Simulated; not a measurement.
# The false plateau in GW convergence: Germanium (Fd-3m, 2 atoms a cell)

Can the band sum of G0W0 be converged at a fixed screening cutoff? A test on Germanium (Fd-3m, 2 atoms a cell).

Method: G0W0 on r2SCAN, plane waves, PAW; PAW set soft_1.

**1. Starting point**

It takes space group Fd-3m (No. 227, cubic). The conventional cell has a = 5.658 Å, b = 5.658 Å, c = 5.658 Å, α = 90.00°, β = 90.00°, γ = 90.00°. Ge has 4 Ge at 2.45 Å nearest.

The cell and positions come from the Crystallography Open Database and are kept as given unless a step says otherwise.

**2. 36 empty bands, screening to 50 eV**

Now the one-shot GW correction: screening in the RPA, then the self-energy of the levels asked for. This step takes PAW set soft_1 files.

File input.yaml:

```yaml
crystal:
  lattice:
    - [0.0, 2.82891, 2.82891]
    - [2.82891, 0.0, 2.82891]
    - [2.82891, 2.82891, 0.0]
  atoms:
    - { symbol: Ge, position: [0.0, 0.0, 0.0] }
    - { symbol: Ge, position: [0.25, 0.25, 0.25] }
kpoints:
  mp_grid: { grid: [6, 6, 6] }
hamiltonian:
  xc: r2scan
  pseudopotentials: { kind: paw, paw: { folder: soft_1 } }
scf:
  occupations: { method: fixed }
gw:
  n_empty_bands: 36
  ecut_chi: 50
  qp_bands: [v2, c2]
  qp_kpoints: band_edges
  screening: { model: contour_deformation }
```

Launch:

```bash
dft run input.yaml --threads 4 --pin off --max-ram 138240MiB --backend cuda --events-out ev --progress --plain --runs-dir out --devices 1 --max-vram 26GiB
```

Numbers of over 12 decimals in the logs are rounded to 6 here.

The log of the run:

```text
GPUs: using 1 of 1 available (devices: 1).
Engine: dft, x86_64-unknown-linux-gnu
Pseudopotentials: kind: paw
Pseudopotential: Ge, paw, valence charge 14, recommended cutoff 500 eV (meta_gga), soft_1/Ge.paw
Functional definition: r2SCAN
  parameter k0 = 0.174
  parameter k1 = 0.065
  parameter a1 = 4.9479
  exchange = r2scan_x(k0 = k0, k1 = k1, a1 = a1)
  correlation = r2scan_c
device memory: the entry about to start is reckoned to put 0.7 GiB on a device that reports 53.2 GiB free (of which the cap on the GPU budget leaves the run 26.0 GiB)
GPU FFT provider: cuFFT
GPU libraries: cuBLAS 13.8.2, cuFFT 12.4.0, cuSOLVER 12.3.4
Crystal: 2 atoms, lattice volume = 45.278 Å³
Basis set: ecut = 500 eV, 1139 PW (Γ), exchange–correlation on 120×120×120 points (64 copies of the dense FFT grid, shifted against one another)
Bands: 18, of which v1, the nominal top of the filled ones, is band 14 counted from 1 (13 counted from 0)
Symmetry: 48 space group operations
Space group: Fd-3m (ITA 227), of the structure as read, at distance tolerance 3.6e-5 Å
k-points: 16 of 216
Non-local potential: Ge, projectors of the file, l = 0: 2, l = 1: 2, l = 2: 3, l = 3: 1
PAW form: soft (Blöchl's): semilocal exchange-correlation on the pseudo side does not see the compensation charge
PAW frozen core: Ge, regenerated for the run's functional (the file was generated under x = pbe(κ = 0.804, μ = 0.219515), c = pbe(β = 0.066725))
PAW one-centre angular grid: Ge, 590 points (default); XC on 160 Gauss nodes
Initial density: superposition of atomic densities (chi_scale 0.1, normalization cell)
Initial wavefunctions: pseudopotential atomic-orbital guess
GPU buffer pool allocated for 27000 grid points (all kernels)
GPU transforms: local potential and band sums: pruned to the plane-wave sphere, on 30×30×30
Functional: x = r2scan, c = r2scan; τ floored in thin density (d = 2e-4 eV/Å³)
iter 1 solved again at ethr=1.79e-3 eV; its pass at ethr=3.10e-3 eV (dr2=5.00e-1 eV) is discarded
SCF iter   1: F=—  HF=-8605.718191 eV  |F-HF|=—  |Δ(HF+E_count)|=         —  Δρ=3.84e-2  dr2=5.01e-1  dr2_τ=4.81e-3  ethr=1.79e-3  ⟨swp⟩=1.0  Hψ=1632  notcnv=0  defer=7
preconditioner: auto → none  [insulator: Δε(μ)=0.166 eV  Ē_g=24.342 eV  n_scr=14 (ndim 8)  ℏωp=29.2 eV  f_vac=0.000  ε∞_Penn≈2.4]
SCF iter   2: F=—  HF=-8605.761014 eV  |F-HF|=—  |Δ(HF+E_count)|=   4.28e-2  Δρ=1.95e-2  dr2=1.06e-1  dr2_τ=7.06e-4  ethr=1.79e-3  ⟨swp⟩=2.0  Hψ=325  notcnv=0  defer=27
SCF iter   3: F=—  HF=-8605.793023 eV  |F-HF|=—  |Δ(HF+E_count)|=   3.20e-2  Δρ=3.03e-3  dr2=1.69e-3  dr2_τ=3.45e-5  ethr=3.80e-4  ⟨swp⟩=3.0  Hψ=549  notcnv=0  defer=27
SCF iter   4: F=—  HF=-8605.791308 eV  |F-HF|=—  |Δ(HF+E_count)|=   1.71e-3  Δρ=6.51e-4  dr2=7.30e-5  dr2_τ=9.86e-7  ethr=6.04e-6  ⟨swp⟩=2.1  Hψ=551  notcnv=0  defer=27
SCF iter   5: F=—  HF=-8605.791341 eV  |F-HF|=—  |Δ(HF+E_count)|=   3.28e-5  Δρ=1.26e-4  dr2=2.87e-6  dr2_τ=4.45e-8  ethr=2.61e-7  ⟨swp⟩=2.0  Hψ=512  notcnv=0  defer=27
SCF iter   6: F=-8605.791342 eV  HF=-8605.791342 eV  |F-HF|=3.93e-9  |Δ(HF+E_count)|=   9.81e-7  Δρ=3.93e-6  dr2=1.48e-9  dr2_τ=8.94e-11  ethr=3.57e-10  ⟨swp⟩=3.9  Hψ=1248  notcnv=0
SCF 1 converged in 6 iterations: F = -8605.791342 eV  dr2 = 1.48e-9
[...]
device memory: the entry about to start is reckoned to put 0.8 GiB on a device that reports 53.2 GiB free (of which the cap on the GPU budget leaves the run 26.0 GiB)
NSCF: frozen V_eff on 16 k-points, pencils in batches of 32, up to order 72
[...]
device memory: the entry about to start is reckoned to put 2.8 GiB on a device that reports 53.2 GiB free (of which the cap on the GPU budget leaves the run 26.0 GiB)
NSCF: frozen V_eff on 16 k-points
G₀W₀ screening: q 1/16
[... further progress lines ...]
device memory: the entry about to start is reckoned to put 0.4 GiB on a device that reports 53.1 GiB free (of which the cap on the GPU budget leaves the run 26.0 GiB)
NSCF: frozen V_eff on 1 k-points
device memory: the entry about to start is reckoned to put 0.4 GiB on a device that reports 53.1 GiB free (of which the cap on the GPU budget leaves the run 26.0 GiB)
NSCF: frozen V_eff on 1 k-points
SCF converged after 6 iterations
Free energy (F): -8605.791342 eV
Harris-Foulkes:  -8605.791342 eV  (|F-HF|=3.93e-9)
Internal energy: -8605.791342 eV  (E = F + TS)
E sigma→0 (E₀):  -8605.791342 eV
Fermi energy:    8.352473 eV
--- Per-component energies (eV) ---
  E_band       = -318.670435
  E_kinetic    = 185.144849
  E_local      = -4502.984979  (includes V_loc(G=0)·N_el)
  E_nonlocal   = 437.077716
  E_hartree    = 2149.160516
  E_xc         = -131.780265
  E_vxc        = -136.699898  (∫ρ·V_xc dr)
  E_paw        = -4053.102942  (= ΣΔE_a)
  E_vpaw       = -606.674676  (= ΣTr[D̂ρ^β])
  E_aug_tail   = -0.000008  (compensation charges beyond the density's cutoff)
  E_vtau       = 7.144819  (kinetic-family band-sum trace: ∫τ·v_τ [+ j·A + Jᵃ·Aᵃ] dr)
  E_ewald      = -2687.134708
  E_core_change = -2.171521  (= ΣΔE_core)
  E_smearing   = -0.000000  (= −TS)
  E_closure    = -0.000000  (closes the sum)
  Σ components = -8605.791342   (vs F -8605.791342, Δ=0.00e0)
--- Band table (eV; the first three rows and the last of 16) ---
  k-point 0: bands = [... 10 lower, -4.9424, 8.3525, 8.3525, 8.3525, 8.7961, 11.0783, 11.0783, 11.0783]
  k-point 1: bands = [... 10 lower, -4.5893, 5.1604, 7.8042, 7.8042, 9.6005, 11.8074, 11.8074, 12.8856]
  k-point 2: bands = [... 10 lower, -3.6103, 2.0807, 7.1228, 7.1228, 9.0465, 12.3813, 12.3813, 15.9128]
  k-point 15: bands = [... 10 lower, -0.7794, -0.7794, 4.4752, 4.4752, 11.3405, 11.3405, 15.3812, 15.3812]
--- G₀W₀: contour deformation, 7 samples at zero and on the imaginary axis and 2 off it, 216 q-points, 36 empty bands' worth ---
  eigenvalues of the whole cell's RPA ε∞ on this k-mesh (on a slab, of 1 + 4πα/V) = 91.7930, 91.7930, 91.7930; static W/v taken at q = 0 is 0.010894
  bands read: the sum over 50 bands ends inside a degenerate multiplet in 1 slot, whose members it reads at an even weight; the widest, k=2: bands 50 to 51 (counted from 1) at 1/2 each
  gw.qp_kpoints: band_edges: 10 of 16 stored k-points solved, in 2 passes; an edge of the gap read off the rows below is read off those points alone
    valence top: of the k-points left out ik 8 came nearest to being solved in a further pass, in band 14 (counted from 1, as in the quasiparticle table): it holds the edge there only if its correction is more favourable than any solved in that band by at least 0.735 eV; those differ by 0.172 eV
    conduction bottom: of the k-points left out ik 11 came nearest to being solved in a further pass, in band 15 (counted from 1, as in the quasiparticle table): it holds the edge there only if its correction is more favourable than any solved in that band by at least 0.890 eV; those differ by 0.756 eV
  `?` marks the rows in doubt; gw_qp.tsv's column doubts and the gw_qp event give each row's grounds
    ik  band        ε_KS         Σx   Σc(E_QP)       V_xc       Z   E_QP_lin       E_QP  E_QP is
     0    13      8.3525   -15.5382     1.1255   -14.6486  0.7700     8.5867     8.5883  root
     0    14      8.3525   -15.5382     1.1255   -14.6486  0.7700     8.5867     8.5883  root
     0    15      8.7961   -12.8800    -3.1376   -16.9385  0.7703     9.7197     9.7170  root ?
     0    16     11.0783    -8.4082    -3.7398   -12.5751  0.7580    11.5234    11.5054  root
     1    13      7.8042   -15.2419     1.2176   -14.2436  0.7661     8.0221     8.0235  root
     1    14      7.8042   -15.2419     1.2176   -14.2436  0.7661     8.0221     8.0235  root
     1    15      9.6005   -10.3407    -3.3295   -14.2617  0.7684    10.2163    10.1919  root
     1    16     11.8074    -8.5380    -3.9131   -12.8764  0.7520    12.2501    12.2327  root
     2    13      7.1228   -15.2707     1.4958   -13.9720  0.7602     7.3185     7.3198  root
     2    14      7.1228   -15.2707     1.4958   -13.9720  0.7602     7.3185     7.3198  root
     2    15      9.0465   -10.0590    -3.2322   -13.8095  0.7718     9.5816     9.5648  root
     2    16     12.3813    -7.8859    -4.1448   -12.3798  0.7475    12.7382    12.7305  root
     3    13      6.8705   -15.3218     1.6102   -13.9021  0.7579     7.0597     7.0609  root
     3    14      6.8705   -15.3218     1.6102   -13.9021  0.7579     7.0597     7.0609  root
     3    15      8.8175   -10.1146    -3.1803   -13.7994  0.7727     9.3374     9.3219  root
[...]
12    16      9.3348    -7.4329    -3.4403   -11.0376  0.7752     9.5003     9.4992  root
    15    13      4.4752   -14.6161     2.3767   -12.3035  0.7244     4.5391     4.5393  root
    15    14      4.4752   -14.6161     2.3767   -12.3035  0.7244     4.5391     4.5393  root
    15    15     11.3405    -7.6957    -3.9108   -11.8713  0.7582    11.6091    11.6052  root
    15    16     11.3405    -7.6957    -3.9108   -11.8713  0.7582    11.6091    11.6052  root
```

Wall time 9.9 s (1 × NVIDIA H100 80GB HBM3 (shared by 3 runs) with 4 threads of AMD EPYC 7R13 (Zen 3), shared host); peak memory 1.1 GiB; 14 s of CPU time.

This step gave:

* bands summed: 50
* RPA ε∞ on this mesh (eigenvalues): 91.79, 91.79, 91.79
* plane waves in the screening matrix: 27
* q-points in the mesh: 216
* G0W0 gap on the mesh: 0.7336 eV
* k of the valence top: 0, 0, 0
* k of the conduction bottom: 0, 0, -0.5
* starting gap on the mesh: 0.4437 eV
* Z at the valence top: 0.7700
* Z at the conduction bottom: 0.7727
* least direct G0W0 gap on the computed points: 1.129 eV

The gap on the mesh goes from 0.44 eV to 0.73 eV, a correction of +0.29 eV, though a band edge has moved to another state.

**3. 188 empty bands, screening to 50 eV**

Edit input.yaml of step 2 so:

```diff
@@ -16,3 +16,3 @@
 gw:
-  n_empty_bands: 36
+  n_empty_bands: 188
   ecut_chi: 50
```

The log of the run:

```text
GPUs: using 1 of 1 available (devices: 1).
[...]
GPU FFT provider: cuFFT
GPU libraries: cuBLAS 13.8.2, cuFFT 12.4.0, cuSOLVER 12.3.4
Crystal: 2 atoms, lattice volume = 45.278 Å³
Basis set: ecut = 500 eV, 1139 PW (Γ), exchange–correlation on 120×120×120 points (64 copies of the dense FFT grid, shifted against one another)
Bands: 18, of which v1, the nominal top of the filled ones, is band 14 counted from 1 (13 counted from 0)
[...]
1    16     11.8074    -8.5380    -4.1437   -12.8764  0.7532    12.0040    12.0021  root
[...]
15    13      4.4752   -14.6161     2.2121   -12.3035  0.7260     4.3742     4.3746  root
    15    14      4.4752   -14.6161     2.2121   -12.3035  0.7260     4.3742     4.3746  root
    15    15     11.3405    -7.6957    -4.1368   -11.8713  0.7595    11.3793    11.3793  root
    15    16     11.3405    -7.6957    -4.1368   -11.8713  0.7595    11.3793    11.3793  root
[key lines of the parts left out:]
SCF converged after 6 iterations
Free energy (F): -8605.791342 eV
Fermi energy:    8.352473 eV
```

Elapsed: 8.9 s, on 1 × NVIDIA H100 80GB HBM3 (shared by 3 runs) with 4 threads; peak memory 1.2 GiB.

Numbers from this step:

- bands summed: 202
- RPA ε∞ on this mesh (eigenvalues): 92.05, 92.05, 92.05
- plane waves in the screening matrix: 27
- G0W0 gap on the mesh: 0.7238 eV
- k of the valence top: 0, 0, 0
- k of the conduction bottom: 0, 0, -0.5
- starting gap on the mesh: 0.4437 eV
- least direct G0W0 gap on the computed points: 1.029 eV

Against the run with 6×6×6 mesh, 36 empty bands, screening to 50 eV, PAW set soft_1 files, the gap moves by −0.010 eV.

**4. 102 empty bands, screening to 100 eV**

Another rung: the empty bands reach about as high as the screening cutoff, so the two stay in balance.

Edit input.yaml of step 3 so:

```diff
@@ -16,4 +16,4 @@
 gw:
-  n_empty_bands: 188
-  ecut_chi: 50
+  n_empty_bands: 102
+  ecut_chi: 100
   qp_bands: [v2, c2]
```

The log of the run:

```text
GPUs: using 1 of 1 available (devices: 1).
[...]
GPU FFT provider: cuFFT
GPU libraries: cuBLAS 13.8.2, cuFFT 12.4.0, cuSOLVER 12.3.4
Crystal: 2 atoms, lattice volume = 45.278 Å³
Basis set: ecut = 500 eV, 1139 PW (Γ), exchange–correlation on 120×120×120 points (64 copies of the dense FFT grid, shifted against one another)
Bands: 18, of which v1, the nominal top of the filled ones, is band 14 counted from 1 (13 counted from 0)
[...]
1    16     11.8074    -8.5380    -4.2066   -12.8764  0.7499    11.9400    11.9392  root
[...]
15    13      4.4752   -14.6161     2.1078   -12.3035  0.7229     4.2683     4.2704  root
    15    14      4.4752   -14.6161     2.1078   -12.3035  0.7229     4.2683     4.2704  root
    15    15     11.3405    -7.6957    -4.1762   -11.8713  0.7569    11.3399    11.3399  root
    15    16     11.3405    -7.6957    -4.1762   -11.8713  0.7569    11.3399    11.3399  root
[key lines of the parts left out:]
SCF converged after 6 iterations
Free energy (F): -8605.791342 eV
Fermi energy:    8.352473 eV
```

Wall time 11 s (1 × NVIDIA H100 80GB HBM3 (shared by 3 runs) with 4 threads); peak memory 1.2 GiB.

The G0W0 gap on the mesh is 0.794 eV.

**5. 534 empty bands, screening to 100 eV**

Edit input.yaml of step 4 so:

```diff
@@ -16,3 +16,3 @@
 gw:
-  n_empty_bands: 102
+  n_empty_bands: 534
   ecut_chi: 100
```

The log of the run:

```text
GPUs: using 1 of 1 available (devices: 1).
[...]
GPU FFT provider: cuFFT
GPU libraries: cuBLAS 13.8.2, cuFFT 12.4.0, cuSOLVER 12.3.4
Crystal: 2 atoms, lattice volume = 45.278 Å³
Basis set: ecut = 500 eV, 1139 PW (Γ), exchange–correlation on 120×120×120 points (64 copies of the dense FFT grid, shifted against one another)
Bands: 18, of which v1, the nominal top of the filled ones, is band 14 counted from 1 (13 counted from 0)
[...]
1    16     11.8074    -8.5380    -4.3258   -12.8764  0.7507    11.8200    11.8200  root
[...]
15    13      4.4752   -14.6161     2.0205   -12.3035  0.7238     4.1781     4.1831  root
    15    14      4.4752   -14.6161     2.0205   -12.3035  0.7238     4.1781     4.1831  root
    15    15     11.3405    -7.6957    -4.2927   -11.8713  0.7578    11.2239    11.2234  root
    15    16     11.3405    -7.6957    -4.2927   -11.8713  0.7578    11.2239    11.2234  root
[key lines of the parts left out:]
SCF converged after 6 iterations
Free energy (F): -8605.791342 eV
Fermi energy:    8.352473 eV
```

Run time: 24 s. Hardware: 1 × NVIDIA H100 80GB HBM3 (shared by 3 runs) with 4 threads; peak memory 1.7 GiB.

The G0W0 gap on the mesh is 0.753 eV.

**6. 36 empty bands, screening to 150 eV**

Edit input.yaml of step 5 so:

```diff
@@ -16,4 +16,4 @@
 gw:
-  n_empty_bands: 534
-  ecut_chi: 100
+  n_empty_bands: 36
+  ecut_chi: 150
   qp_bands: [v2, c2]
```

The log of the run:

```text
GPUs: using 1 of 1 available (devices: 1).
[...]
GPU FFT provider: cuFFT
GPU libraries: cuBLAS 13.8.2, cuFFT 12.4.0, cuSOLVER 12.3.4
Crystal: 2 atoms, lattice volume = 45.278 Å³
Basis set: ecut = 500 eV, 1139 PW (Γ), exchange–correlation on 120×120×120 points (64 copies of the dense FFT grid, shifted against one another)
Bands: 18, of which v1, the nominal top of the filled ones, is band 14 counted from 1 (13 counted from 0)
[...]
2    13      7.1228   -15.2707     1.4292   -13.9720  0.7573     7.2526     7.2532  root
[...]
15    13      4.4752   -14.6161     2.3451   -12.3035  0.7225     4.5076     4.5077  root
    15    14      4.4752   -14.6161     2.3451   -12.3035  0.7225     4.5076     4.5077  root
    15    15     11.3405    -7.6957    -3.9005   -11.8713  0.7567    11.6199    11.6155  root
    15    16     11.3405    -7.6957    -3.9005   -11.8713  0.7567    11.6199    11.6155  root
[key lines of the parts left out:]
SCF converged after 6 iterations
Free energy (F): -8605.791342 eV
Fermi energy:    8.352473 eV
```

It took 12 s on 1 × NVIDIA H100 80GB HBM3 (shared by 3 runs) with 4 threads; peak memory 1.2 GiB; 13 s of CPU time.

The G0W0 gap on the mesh is 0.796 eV.

**7. 188 empty bands, screening to 150 eV**

Edit input.yaml of step 6 so:

```diff
@@ -16,3 +16,3 @@
 gw:
-  n_empty_bands: 36
+  n_empty_bands: 188
   ecut_chi: 150
```

The log of the run:

```text
GPUs: using 1 of 1 available (devices: 1).
[...]
GPU FFT provider: cuFFT
GPU libraries: cuBLAS 13.8.2, cuFFT 12.4.0, cuSOLVER 12.3.4
Crystal: 2 atoms, lattice volume = 45.278 Å³
Basis set: ecut = 500 eV, 1139 PW (Γ), exchange–correlation on 120×120×120 points (64 copies of the dense FFT grid, shifted against one another)
Bands: 18, of which v1, the nominal top of the filled ones, is band 14 counted from 1 (13 counted from 0)
[...]
1    16     11.8074    -8.5380    -4.3098   -12.8764  0.7501    11.8361    11.8360  root
[...]
15    13      4.4752   -14.6161     2.0162   -12.3035  0.7232     4.1737     4.1787  root
    15    14      4.4752   -14.6161     2.0162   -12.3035  0.7232     4.1737     4.1787  root
    15    15     11.3405    -7.6957    -4.2741   -11.8713  0.7572    11.2424    11.2419  root
    15    16     11.3405    -7.6957    -4.2741   -11.8713  0.7572    11.2424    11.2419  root
[key lines of the parts left out:]
SCF converged after 6 iterations
Free energy (F): -8605.791342 eV
Fermi energy:    8.352473 eV
```

The job ended after 13 s (1 × NVIDIA H100 80GB HBM3 (shared by 3 runs) with 4 threads; peak memory 1.3 GiB).

The G0W0 gap on the mesh is 0.767 eV.

[end of part 1 of 2]

[Paths, hosts, dates, memory and timing lines, banners, echoed tables and standing remarks are left out of the program output.]

[Logs are printed without paths, hosts, clocks, repeated set-up lines and the standing remarks that a program may print on its own settings, such as how far it seeks lower states.]

[Runs of the session that timed out or met a known fault of the program may be left out.]

[Cells called generated may have been cut or substituted from an entry of the Crystallography Open Database or the Materials Project.]

[Hosts, paths, dates, database ids (printed as entryN), source tags and the programs' standing remarks are cut or masked in the printed files.]
